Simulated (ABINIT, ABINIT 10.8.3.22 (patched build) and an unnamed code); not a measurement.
# KZnF3 (Pm-3m): one GW calculation in two programs

Aim: repeat a many-body step on KZnF3 (Pm-3m) in a second program.

Method: LDA and many-body steps on it, plane waves, in ABINIT 10.8.3.22 (patched build) and the unnamed code.

### Step 1. The structure

Symmetry: Pm-3m, No. 221, cubic system. Conventional cell: a = 4.050 Å, b = 4.050 Å, c = 4.050 Å, α = 90.00°, β = 90.00°, γ = 90.00°. K has 12 F at 2.86 Å nearest. Nearest to Zn lie 6 F at 2.03 Å. F has 2 Zn at 2.03 Å and 4 K at 2.86 Å nearest. Farther neighbours and most contacts between anions are not listed.

Coordinates:

```cif
data_structure
_symmetry_space_group_name_H-M 'P 1'
_symmetry_Int_Tables_number 1
_cell_length_a 4.0500
_cell_length_b 4.0500
_cell_length_c 4.0500
_cell_angle_alpha 90.000
_cell_angle_beta 90.000
_cell_angle_gamma 90.000
_cell_volume 66.43
loop_
_atom_site_label
_atom_site_type_symbol
_atom_site_fract_x
_atom_site_fract_y
_atom_site_fract_z
_atom_site_occupancy
K1 K 0.00000 0.00000 0.00000 1
Zn2 Zn 0.50000 0.50000 0.50000 1
F3 F 0.50000 0.50000 0.00000 1
F4 F 0.00000 0.50000 0.50000 1
F5 F 0.50000 0.00000 0.50000 1
```

The cell and positions come from the Crystallography Open Database and are kept as given unless a step says otherwise.

### Step 2. Empty states on the mesh, 2×2×2 mesh, 144 bands

This step: ABINIT 10.8.3.22 (patched build); DFT, LDA, plane waves, norm-conserving pseudopotentials.

The sums over transitions need many empty states on a uniform mesh; this step solves for them.

Input file run.abi:

```
acell 3*1.0 Angstrom
rprim 
  4.050000000000 0.000000000000 0.000000000000
  0.000000000000 4.050000000000 0.000000000000
  0.000000000000 0.000000000000 4.050000000000
ntypat 3
znucl 19 30 9
natom 5
typat 1 2 3 3 3
xred 
  0.000000000000 0.000000000000 0.000000000000
  0.500000000000 0.500000000000 0.500000000000
  0.500000000000 0.500000000000 0.000000000000
  0.000000000000 0.500000000000 0.500000000000
  0.500000000000 0.000000000000 0.500000000000
pp_dirpath "pseudos"
pseudos "K.upf, Zn.upf, F.upf"
ecut 36
ngkpt 2 2 2
nshiftk 1
shiftk 0 0 0
kptopt 1
chksymbreak 0
iscf -2
irdden 1
istwfk *1
nband 144
nbdbuf 12
tolwfr 1e-09
nstep 60
prtvol 0
indata_prefix "in"
outdata_prefix "out"
tmpdata_prefix "tmp"
```

The run is started by

```console
$ abinit run.abi > log
```

Numbers of over 12 decimals in the logs are rounded to 6 here.

The log of the run:

```text
.Version 10.8.3.22 of ABINIT. v10.8.2 released Aug 2026.

 Symmetries : space group Pm -3 m (#221); Bravais cP (primitive cubic)
[... echo of the input left out ...]
== DATASET  1 ==================================================================
-   mpi_nproc: 1, omp_nthreads: -1 (-1 if OMP is not activated)

--- !DatasetInfo
iteration_state: {dtset: 1, }
dimensions: {natom: 5, nkpt: 4, mband: 144, nsppol: 1, nspinor: 1, nspden: 1, mpw: 4680, }
cutoff_energies: {ecut:  36.0, pawecutdg:  -1.0, }
[...]
2.90376    2.90376    2.90376    2.92064    2.92845    2.92845    2.94036    2.94036
   2.94036    2.97393    2.97393    2.97393    3.02374    3.02374    3.02378    3.07942
 prteigrs : prtvol=0 or 1, do not print more k-points.

== END DATASET(S) ==============================================================
================================================================================

 -outvars: echo values of variables after computation  --------
            nband         144
             nkpt           4
          spgroup         221
 [... the other variables as echoed above ...]

 Calculation completed.
```

Run time: 89 s. Hardware: 1 MPI rank of Arm Neoverse V1, shared host; peak memory 0.12 GiB.

Numbers from this step:

- gap: 3.736 eV
- k of the valence top: 0.5, 0.5, 0.5
- k of the conduction bottom: 0, 0, 0
- least direct gap: 5.433 eV
- k points computed: 4
- lowest point of the top converged band, above the valence top: 73.1358 eV

On this mesh the gap is 3.736 eV.

The density comes from a self-consistent run that is not shown.

### Step 3. Screening, 2×2×2 mesh, 69 bands, screening to 114.3 eV

The RPA dielectric matrix is built and inverted for each q.

This step: RPA screening on LDA, plane waves, norm-conserving pseudopotentials.

run.abi: that of step 2 with these lines changed.

```diff
@@ -23,10 +23,11 @@
 chksymbreak 0
-iscf -2
-irdden 1
 istwfk *1
-nband 144
-nbdbuf 12
-tolwfr 1e-09
-nstep 60
-prtvol 0
+occopt 1
+irdwfk 1
+optdriver 3
+nband 69
+ecuteps 4.2
+inclvkb 2
+awtr 1
+symchi 1
 indata_prefix "in"
```

The run is started by

```console
$ abinit run.abi > log
```

The log of the run:

```text
.Version 10.8.3.22 of ABINIT. v10.8.2 released Aug 2026.

 Symmetries : space group Pm -3 m (#221); Bravais cP (primitive cubic)
[... echo of the input left out ...]
== DATASET  1 ==================================================================
-   mpi_nproc: 1, omp_nthreads: -1 (-1 if OMP is not activated)

--- !DatasetInfo
iteration_state: {dtset: 1, }
dimensions: {natom: 5, nkpt: 4, mband: 69, nsppol: 1, nspinor: 1, nspden: 1, mpw: 4680, }
cutoff_energies: {ecut:  36.0, pawecutdg:  -1.0, }
electrons: {nelect:   5.00000000E+01, charge:   0.00000000E+00, occopt:   1.00000000E+00, tsmear:   1.00000000E-02, }

 SCREENING: Calculation of the susceptibility and dielectric matrices

 Based on a program developped by R.W. Godby, V. Olevano, G. Onida, and L. Reining.
 Incorporated in ABINIT by V. Olevano, G.-M. Rignanese, and M. Torrent.
.Using double precision arithmetic ; gwpc =  8

[... cell and pseudopotentials left out ...]
--------------------------------------------------------------------------------

 ==== K-mesh for the wavefunctions ====
 Number of points in the irreducible wedge :     4
[... list of points left out ...]
 Together with 48 symmetry operations and time-reversal symmetry
 yields     8 points in the full Brillouin Zone.

 ==== Q-mesh for the screening function ====
 Number of points in the irreducible wedge :     4
[... list of points left out ...]
 Together with 48 symmetry operations and time-reversal symmetry
 yields     8 points in the full Brillouin Zone.

 setmesh: FFT mesh size selected  =    27x   27x   27
          total number of points  =        19683

 vcoul_init : cutoff-mode = AUXILIARY_FUNCTION
 q-points for optical limit:   1
     1)      0.000010    0.000020    0.000030

- screening: taking advantage of time-reversal symmetry
- Maximum band index for partially occupied states nbvw = 25
- Remaining bands to be divided among processors   nbcw = 44
- Number of bands treated by each node ~44

 Number of electrons calculated from density =   50.0000; Expected =   50.0000
 average of density, n =  0.111534
 r_s =    1.2887
 omega_plasma =   32.2151 [eV]

 calculating chi0 at frequencies [eV] :
  1    0.000000E+00    0.000000E+00
  2    0.000000E+00    3.221512E+01

--------------------------------------------------------------------------------
  q-point number  1        q = ( 0.000000, 0.000000, 0.000000) [r.l.u.]
--------------------------------------------------------------------------------
[... chi0 elements left out ...]
 For q-point:  0.000010 0.000020 0.000030
  dielectric constant =   2.3991
  dielectric constant without local fields =   2.5319

  Average fulfillment of the sum rule on Im[epsilon] for q-point    1 :     26.73  [%]
[... wings left out ...]
  q-point number  2        q = ( 0.500000, 0.000000, 0.000000) [r.l.u.]
--------------------------------------------------------------------------------
[... chi0 elements left out ...]
  Average fulfillment of the sum rule on Im[epsilon] for q-point    2 :     33.20  [%]

 [... 2 further q-points ...]
```

It took 22 s on 1 MPI rank; peak memory 0.24 GiB.

This step gave:

| Item | Value |
| --- | --- |
| ε∞ with local fields, on this mesh, along the program's q direction | 2.399 |
| the same without local fields | 2.532 |
| plasma frequency | 32.22 eV |
| plane waves in the screening matrix | 179 |

Local fields lower ε∞ by 5 %. On a Γ-centred mesh this coarse the value itself is usually too large, while a short band sum pulls it down.

### Step 4. ABINIT, norm-conserving, Godby-Needs plasmon pole

The self-energy is evaluated for the states that the input lists, and the levels follow from it, in one-shot runs by the linearised quasiparticle equation.

This step: G0W0 on LDA, plane waves, norm-conserving pseudopotentials.

run.abi: that of step 3 with these lines changed.

```diff
@@ -26,8 +26,17 @@
 irdwfk 1
-optdriver 3
+optdriver 4
 nband 69
+gwcalctyp 0
+ecutsigx 36
+symsigma 1
+nkptgw 2
+kptgw 
+  0.5000000000 0.5000000000 0.5000000000
+  0.0000000000 0.0000000000 0.0000000000
+bdgw 
+  24 28
+  23 28
 ecuteps 4.2
-inclvkb 2
-awtr 1
-symchi 1
+irdscr 1
+ppmodel 1
 indata_prefix "in"
```

The run is started by

```console
$ abinit run.abi > log
```

The log of the run:

```text
.Version 10.8.3.22 of ABINIT. v10.8.2 released Aug 2026.

 Symmetries : space group Pm -3 m (#221); Bravais cP (primitive cubic)
[... echo of the input left out ...]
== DATASET  1 ==================================================================
-   mpi_nproc: 1, omp_nthreads: -1 (-1 if OMP is not activated)

--- !DatasetInfo
iteration_state: {dtset: 1, }
dimensions: {natom: 5, nkpt: 4, mband: 69, nsppol: 1, nspinor: 1, nspden: 1, mpw: 4680, }
cutoff_energies: {ecut:  36.0, pawecutdg:  -1.0, }
electrons: {nelect:   5.00000000E+01, charge:   0.00000000E+00, occopt:   1.00000000E+00, tsmear:   1.00000000E-02, }

 SIGMA: Calculation of the GW corrections

 Based on a program developped by R.W. Godby, V. Olevano, G. Onida, and L. Reining.
 Incorporated in ABINIT by V. Olevano, G.-M. Rignanese, and M. Torrent.
.Using double precision arithmetic ; gwpc =  8

[... cell and pseudopotentials left out ...]
--------------------------------------------------------------------------------

 ==== K-mesh for the wavefunctions ====
 Number of points in the irreducible wedge :     4
[... list of points left out ...]
 Together with 48 symmetry operations and time-reversal symmetry
 yields     8 points in the full Brillouin Zone.

 ==== Q-mesh for screening function ====
 Number of points in the irreducible wedge :     4
[... list of points left out ...]
 Together with 48 symmetry operations and time-reversal symmetry
 yields     8 points in the full Brillouin Zone.

 vcoul_init : cutoff-mode = AUXILIARY_FUNCTION
 q-points for optical limit:   1
     1)      0.000010    0.000020    0.000030
 setmesh: FFT mesh size selected  =    45x   45x   45
          total number of points  =        91125

 Number of electrons calculated from density =   50.0000; Expected =   50.0000
 average of density, n =  0.111534
 r_s =    1.2887
 omega_plasma =   32.2151 [eV]

 === KS Band Gaps ===
  >>>> For spin  1
   Minimum direct gap =   5.4333 [eV], located at k-point      :   0.0000  0.0000  0.0000
   Fundamental gap    =   3.7358 [eV], Top of valence bands at :   0.5000  0.5000  0.5000
                                       Bottom of conduction at :   0.0000  0.0000  0.0000
 SIGMA fundamental parameters:
 PLASMON POLE MODEL  1
 number of plane-waves for SigmaX                 4625
 number of plane-waves for SigmaC and W            179
 number of plane-waves for wavefunctions          4625
 number of bands                                    69
 number of independent spin polarizations            1
 number of spinorial components                      1
 number of k-points in IBZ                           4
 number of q-points in IBZ                           4
 number of symmetry operations                      48
 number of k-points in BZ                            8
 number of q-points in BZ                            8
 number of frequencies for dSigma/dE                 9
 frequency step for dSigma/dE [eV]                0.25
 number of omega for Sigma on real axis              0
 max omega for Sigma on real axis  [eV]           0.00
 zcut for avoiding poles [eV]                     0.10

 EPSILON^-1 parameters (SCR file):
 dimension of the eps^-1 matrix on file            179
 dimension of the eps^-1 matrix used               179
 number of plane-waves for wavefunctions          4625
 number of bands                                    69
 number of q-points in IBZ                           4
 number of frequencies                               2
 number of real frequencies                          1
 number of imag frequencies                          1

 matrix elements of self-energy operator (all in [eV])

 Perturbative Calculation

--- !SelfEnergy_ee
iteration_state: {dtset: 1, }
kpoint     : [   0.500,    0.500,    0.500, ]
spin       : 1
KS_gap     :    8.371
QP_gap     :   12.875
Delta_QP_KS:    4.504
data: !SigmaeeData |
     Band     E0 <VxcDFT>   SigX SigC(E0)      Z dSigC/dE  Sig(E)    E-E0       E
       24   1.578 -28.882 -36.326   5.287   0.820  -0.220 -30.650  -1.769  -0.191
       25   1.578 -28.882 -36.326   5.287   0.820  -0.220 -30.650  -1.769  -0.191
       26   9.949 -11.845  -5.795  -2.951   0.883  -0.133  -9.109   2.736  12.684
       27   9.949 -11.845  -5.795  -2.951   0.883  -0.133  -9.109   2.736  12.684
       28   9.949 -11.845  -5.795  -2.951   0.883  -0.133  -9.109   2.736  12.684

--- !SelfEnergy_ee
iteration_state: {dtset: 1, }
kpoint     : [   0.000,    0.000,    0.000, ]
spin       : 1
KS_gap     :    5.433
QP_gap     :    9.417
Delta_QP_KS:    3.984
data: !SigmaeeData |
     Band     E0 <VxcDFT>   SigX SigC(E0)      Z dSigC/dE  Sig(E)    E-E0       E
       23  -0.120 -22.302 -29.749   5.451   0.804  -0.244 -23.907  -1.605  -1.724
       24  -0.120 -22.302 -29.749   5.451   0.804  -0.244 -23.907  -1.605  -1.724
       25  -0.120 -22.302 -29.749   5.451   0.804  -0.244 -23.907  -1.605  -1.724
       26   5.314 -13.917  -8.336  -2.861   0.874  -0.144 -11.538   2.379   7.692
       27  10.205 -10.303  -4.442  -2.822   0.892  -0.121  -7.593   2.710  12.915
       28  10.205 -10.303  -4.442  -2.822   0.892  -0.121  -7.593   2.710  12.915

== END DATASET(S) ==============================================================
================================================================================

 -outvars: echo values of variables after computation  --------
           etotal      0.0000000000E+00
            nband          69
             nkpt           4
          spgroup         221
 [... the other variables as echoed above ...]

 Calculation completed.
```

Elapsed: 9.9 s, on 1 MPI rank; peak memory 0.28 GiB.

Numbers from this step:

```
G0W0 gap on the points computed              : 7.883 eV
starting gap on the mesh                     : 3.736 eV
k of the valence top                         : 0.5, 0.5, 0.5
k of the conduction bottom                   : 0, 0, 0
Z at the valence top                         : 0.82
Z at the conduction bottom                   : 0.874
least direct G0W0 gap on the computed points : 9.416 eV
```

The gap on the mesh goes from 3.74 eV to 7.88 eV, a correction of +4.15 eV.

### Step 5. Screening, 2×2×2 mesh, 69 bands, screening to 114.3 eV

This step: RPA screening on LDA, plane waves, norm-conserving pseudopotentials.

run.abi: that of step 4 with these lines changed.

```diff
@@ -26,17 +26,14 @@
 irdwfk 1
-optdriver 4
+optdriver 3
 nband 69
-gwcalctyp 0
-ecutsigx 36
-symsigma 1
-nkptgw 2
-kptgw 
-  0.5000000000 0.5000000000 0.5000000000
-  0.0000000000 0.0000000000 0.0000000000
-bdgw 
-  24 28
-  23 28
 ecuteps 4.2
-irdscr 1
-ppmodel 1
+inclvkb 2
+awtr 1
+symchi 1
+gwcalctyp 2
+nfreqre 16
+freqremax 40 eV
+nfreqim 8
+spmeth 1
+nomegasf 120
 indata_prefix "in"
```

The run is started by

```console
$ abinit run.abi > log
```

The log of the run:

```text
.Version 10.8.3.22 of ABINIT. v10.8.2 released Aug 2026.

 Symmetries : space group Pm -3 m (#221); Bravais cP (primitive cubic)
[... echo of the input left out ...]
== DATASET  1 ==================================================================
-   mpi_nproc: 1, omp_nthreads: -1 (-1 if OMP is not activated)

--- !DatasetInfo
iteration_state: {dtset: 1, }
dimensions: {natom: 5, nkpt: 4, mband: 69, nsppol: 1, nspinor: 1, nspden: 1, mpw: 4680, }
cutoff_energies: {ecut:  36.0, pawecutdg:  -1.0, }
electrons: {nelect:   5.00000000E+01, charge:   0.00000000E+00, occopt:   1.00000000E+00, tsmear:   1.00000000E-02, }

 SCREENING: Calculation of the susceptibility and dielectric matrices

 Based on a program developped by R.W. Godby, V. Olevano, G. Onida, and L. Reining.
 Incorporated in ABINIT by V. Olevano, G.-M. Rignanese, and M. Torrent.
.Using double precision arithmetic ; gwpc =  8

[... cell and pseudopotentials left out ...]
--------------------------------------------------------------------------------

 ==== K-mesh for the wavefunctions ====
 Number of points in the irreducible wedge :     4
[... list of points left out ...]
 Together with 48 symmetry operations and time-reversal symmetry
 yields     8 points in the full Brillouin Zone.

 ==== Q-mesh for the screening function ====
 Number of points in the irreducible wedge :     4
[... list of points left out ...]
 Together with 48 symmetry operations and time-reversal symmetry
 yields     8 points in the full Brillouin Zone.

 setmesh: FFT mesh size selected  =    27x   27x   27
          total number of points  =        19683

 vcoul_init : cutoff-mode = AUXILIARY_FUNCTION
 q-points for optical limit:   1
     1)      0.000010    0.000020    0.000030

- screening: taking advantage of time-reversal symmetry
- Maximum band index for partially occupied states nbvw = 25
- Remaining bands to be divided among processors   nbcw = 44
- Number of bands treated by each node ~44

 Number of electrons calculated from density =   50.0000; Expected =   50.0000
 average of density, n =  0.111534
 r_s =    1.2887
 omega_plasma =   32.2151 [eV]

 calculating chi0 at frequencies [eV] :
  1    0.000000E+00    0.000000E+00
  2    2.666667E+00    0.000000E+00
  3    5.333333E+00    0.000000E+00
[...]
23    0.000000E+00    8.204631E+01
 24    0.000000E+00    1.155221E+02

--------------------------------------------------------------------------------
  q-point number  1        q = ( 0.000000, 0.000000, 0.000000) [r.l.u.]
--------------------------------------------------------------------------------
[... chi0 elements left out ...]
  [... further frequencies ...]

 No. of calculated frequencies >  15, stop printing
 For q-point:  0.000010 0.000020 0.000030
  dielectric constant =   2.4055
  dielectric constant without local fields =   2.5388

  Average fulfillment of the sum rule on Im[epsilon] for q-point    1 :     26.73  [%]
[... wings left out ...]
  q-point number  2        q = ( 0.500000, 0.000000, 0.000000) [r.l.u.]
--------------------------------------------------------------------------------
[... chi0 elements left out ...]
  [... further frequencies ...]

 No. of calculated frequencies >  15, stop printing
  Average fulfillment of the sum rule on Im[epsilon] for q-point    2 :     33.20  [%]

 [... 2 further q-points ...]
```

It took 25 s on 1 MPI rank; peak memory 0.26 GiB.

This step gave:

```
ε∞ with local fields, on this mesh, along the program's q direction : 2.405
the same without local fields                                       : 2.539
plasma frequency                                                    : 32.22 eV
plane waves in the screening matrix                                 : 179
```

(Continued in part 2 of 3.)

[Paths, hosts, dates, memory and timing lines, banners, echoed tables and standing remarks are left out of the program output.]

[Logs are printed without paths, hosts, clocks, repeated set-up lines and the standing remarks that a program may print on its own settings, such as how far it seeks lower states.]

[Runs of the session that timed out or met a known fault of the program may be left out.]

[Hosts, paths, dates, database ids (printed as entryN), source tags and the programs' standing remarks are cut or masked in the printed files.]

[G0W0 gaps are taken among the corrected bands and points alone; a level outside them can change the order at an edge.]

[Where the unnamed code stands beside ABINIT at settings called matched, ABINIT's density can come from a denser mesh and the files from another edition; pairs whose starting gaps differed by over 0.03 eV were left out, so agreement reads better than it is.]
